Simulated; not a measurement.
# LiF with a Li vacancy: spectral function in the small cell's zone, part 2 of 2

Aim: the bands of LiF with a Li vacancy unfolded onto the small cell's zone, to see what the defect does to them.

DFT, r2SCAN, plane-wave PAW, default files, scalar-relativistic.

So far. Step 2 (The host crystal): At -2.1 GPa the cell is away from the equilibrium volume of this level: left free, it would shrink.

### Step 4. Effective bands (continued)

The intensity has structure finer than the step of the table below, so its rows give means over 2 eV, whole bins alone (the curve runs from -23.1 to 1.43 eV). Peaks (eV: height): F K -0.7: 99.7; F K, E along x -0.7: 99.8; F K, E along y -0.7: 99.0; F K, E along z -0.7: 100.

Shapes are the site's partial DOS without matrix elements, which overweights lines from ligand s bands. Intensity against emission energy less the core level's binding energy, zero at the Fermi level; means over each step; values in % of the unpolarised maximum:

| emission energy less the core level's binding energy (eV) | F K | F K, E along x | F K, E along y | F K, E along z |
| --- | --- | --- | --- | --- |
| -22 | 0.0324 | 0.0325 | 0.0320 | 0.0324 |
| -20 | 0.0411 | 0.0413 | 0.0407 | 0.0411 |
| -18 | 0.0404 | 0.0404 | 0.0403 | 0.0404 |
| -16 | 0.0505 | 0.0504 | 0.0504 | 0.0504 |
| -14 | 0.0676 | 0.0674 | 0.0674 | 0.0674 |
| -12 | 0.0960 | 0.0958 | 0.0959 | 0.0958 |
| -10 | 0.148 | 0.148 | 0.148 | 0.148 |
| -8 | 0.259 | 0.259 | 0.259 | 0.259 |
| -6 | 0.586 | 0.585 | 0.585 | 0.585 |
| -4 | 3.88 | 3.87 | 3.88 | 3.87 |
| -2 | 51.7 | 51.6 | 51.8 | 51.6 |
| 0 | 46.8 | 46.4 | 46.3 | 46.5 |

Shapes are the site's partial DOS without matrix elements, which overweights lines from ligand s bands. Emission peaks, by row:

| line | energy (eV) | height (%) |
| --- | --- | --- |
| F K | -2.15 | 54.3 |
| F K | -0.65 | 100 |
| F K, E along x | -2.15 | 54.43 |
| F K, E along x | -0.65 | 100 |
| F K, E along y | -2.15 | 54.16 |
| F K, E along y | -0.65 | 99.23 |
| F K, E along z | -2.15 | 54.29 |
| F K, E along z | -0.65 | 100.4 |

The broadened DOS, unweighted empty DOS has structure finer than the step of the table below, so its rows give means over 0.5 eV, whole bins alone (the curve runs from -0.925 to 11.3 eV). Peaks (eV: height): 0.07: 1.91.

Broadened DOS, unweighted empty DOS against E, zero at the Fermi level; means over each step:

| E (eV) | broadened DOS, unweighted empty DOS (states/eV/cell) |
| --- | --- |
| -0.5 | 0.202 |
| 0.0 | 1.52 |
| 0.5 | 0.417 |
| 1.0 | 0.00278 |
| 1.5 | 0 |
| 2.0 | 0 |
| 2.5 | 0 |
| 3.0 | 0 |
| 3.5 | 0 |
| 4.0 | 0 |
| 4.5 | 0 |
| 5.0 | 0 |
| 5.5 | 0 |
| 6.0 | 0 |
| 6.5 | 0 |
| 7.0 | 0 |
| 7.5 | 0 |
| 8.0 | 0 |
| 8.5 | 0 |
| 9.0 | 1.2e-5 |
| 9.5 | 0.00609 |
| 10.0 | 0.177 |
| 10.5 | 0.821 |
| 11.0 | 1.47 |

Recipe: projected DOS times atomic cross section and asymmetry factor (unpolarised light, 45° from the beam), occupied states only, Fermi edge at 300 K, a Lorentzian width of 0.2 eV growing by 0.08 eV per eV of binding energy, and a resolution of 0.35 eV. Curves are cut 10 eV under the photon energy, above any shell that the free atom's threshold puts out of reach, or at the lower edge of the window: 11.2 eV at 21.2 eV, 23.1 eV at 150 eV, 23.1 eV at 1253.6 eV, 23.1 eV at 1486.7 eV and 23.1 eV at 5950 eV. A star in tables and legends marks shells that hold the states left over by the projection (0.6 % of the filled ones), a stand-in for orbitals that the files don't project on. Matrix elements of the solid and inelastic losses aren't modelled, nor non-dipole terms, which matter above 3 keV.

Share of each shell in the spectrum's area (%), by photon energy:

| shell | 21.2 eV | 150 eV | 1253.6 eV | 1486.7 eV | 5950 eV |
| --- | --- | --- | --- | --- | --- |
| F 2s | 0.0 | 24.2 | 71.4 | 74.4 | 91.4 |
| F 2p | 99.7 | 75.7 | 28.6 | 25.5 | 8.6 |

Cross sections used, in Mb an electron:

| shell | 21.2 eV | 150 eV | 1253.6 eV | 1486.7 eV | 5950 eV |
| --- | --- | --- | --- | --- | --- |
| F 2s | - | 0.17 | 0.0022 | 0.0014 | 3.0e-5 |
| F 2p | 2.0 | 0.16 | 2.3e-4 | 1.3e-4 | 6.9e-7 |

States with weight above 0.08 nearest the zero at Γ of the zone, within the window kept, -3.1 to 0.1 eV (levels that the program groups as degenerate share a row):

| E (eV) | weight, total | spin |
| --- | --- | --- |
| -0.20 | 0.92 | up |
| -0.19 | 0.91 | up |
| -0.18 | 0.93 | up |
| 0.02 | 0.88 | down |
| 0.03 | 0.90 | down |
| 0.04 | 0.90 | down |

States with weight above 0.08 nearest the zero at X of the zone, within the window kept, -3.1 to 0.1 eV (levels that the program groups as degenerate share a row):

| E (eV) | weight, total | spin |
| --- | --- | --- |
| -3.07 | 0.35 | up |
| -3.05 | 0.62 | up |
| -2.94 | 0.89 | down |
| -1.18 | 0.09 | up |
| -1.17 | 0.33 | up |
| -1.16 | 0.83 | up |
| -1.15 | 0.64 | up |
| -1.03 | 0.43 | down |
| -0.97 | 0.87 | down |
| -0.94 | 0.47 | down |

States with weight above 0.08 nearest the zero at K of the zone, within the window kept, -3.1 to 0.1 eV (levels that the program groups as degenerate share a row):

| E (eV) | weight, total | spin |
| --- | --- | --- |
| -1.68 | 0.65 | up |
| -1.62 | 0.39 | down |
| -1.48 | 0.45 | down |
| -1.03 | 0.11 | up |
| -0.90 | 0.68 | up |
| -0.88 | 0.12 | down |
| -0.84 | 0.11 | up |
| -0.78 | 0.25 | down |
| -0.73 | 0.45 | down |
| -0.65 | 0.12 | down |

The largest force component on a free atom is 0.007 eV/Å, so the atoms are at rest for these settings too. At the Fermi level the DOS is 10.25 states/eV a cell, and on the broadened curves F 2p holds 100 % of the total there.

### Step 5. Results

| Item | Value |
| --- | --- |
| least gap of the main run, on its meshes and path | under 0.05 eV or none |
| weight of the stored levels near the edges (6 eV each way at most) held by levels of under half a state | 41 %, in 21.6 levels a point |
| strongest listed peak within 13 eV of the zero, at 1486.7 eV | 0.6 eV binding, mostly F 2p |
| strongest listed peak within 13 eV of the zero, at 21.2 eV | 0.6 eV binding, mostly F 2p |

What this shows: In LiF with a Li vacancy, 34 % of the unfolded weight of the stored levels near the edges (6 eV each way at most) lies in levels of weight 0.8 or more, which follow one band of the small cell, and 41 % in levels under 0.5 (counting the strongest levels, 40 or so a point); close or degenerate levels can share a band's weight without a visible splitting, and the cell has no clear gap on its mesh. At 21.2 eV the valence spectrum has its highest listed peaks within 10.8 eV at 0.6 eV (F 2p) and 2.2 eV (F 2p). At 1486.7 eV the valence spectrum has its highest listed peaks within 13 eV at 0.6 eV (F 2p) and 2.2 eV (F 2p), and the deeper F 2s line at 20.8 eV is higher still. The shell named is the one with most of the intensity, cross sections included, not always the one with most states there. In the main run, from 1486.7 eV towards hard X-rays the F 2s share grows by 17 points, as its cross section falls more slowly with photon energy than those of the shells it gains on. The state is magnetic, reached from one typed start; no other magnetic start was tried. The k-mesh is coarse for a metal, so the DOS at the Fermi level and fine peaks carry mesh artefacts. r²SCAN tends to overstate moments in itinerant metals. Point labels of the unfolded spectra are those of the small cell's ideal zone; band tables of other cells use their own zones, and a strained cell shifts the points a little. One cell of 23 atoms and one direction of each star were sampled; over many such cells the split levels would merge into broadened bands.

Wall times of the underlying runs (cutoff 500 eV), all on 8 threads of Arm Neoverse N1, shared host:

| run | level | formula | atoms | k-mesh | wall time |
| --- | --- | --- | --- | --- | --- |
| SCF | r2SCAN | LiF | 2 | 10×10×10 | 0.7 s |
| relaxation of atoms | r2SCAN, spin-polarised | Li11F12 | 23 | 4×4×4 | 2.9 min |
| SCF, states at listed k-points and DOS | r2SCAN, spin-polarised | Li11F12 | 23 | 4×4×4 | 81 s |

[Hosts, paths, dates, database ids (printed as entryN), source tags and the programs' standing remarks are cut or masked in the printed files.]

[Maps of the electrostatic potential energy from the program leave out the sawtooth potential of an applied field or a dipole correction, so their vacuum need not be flat; work functions include it.]
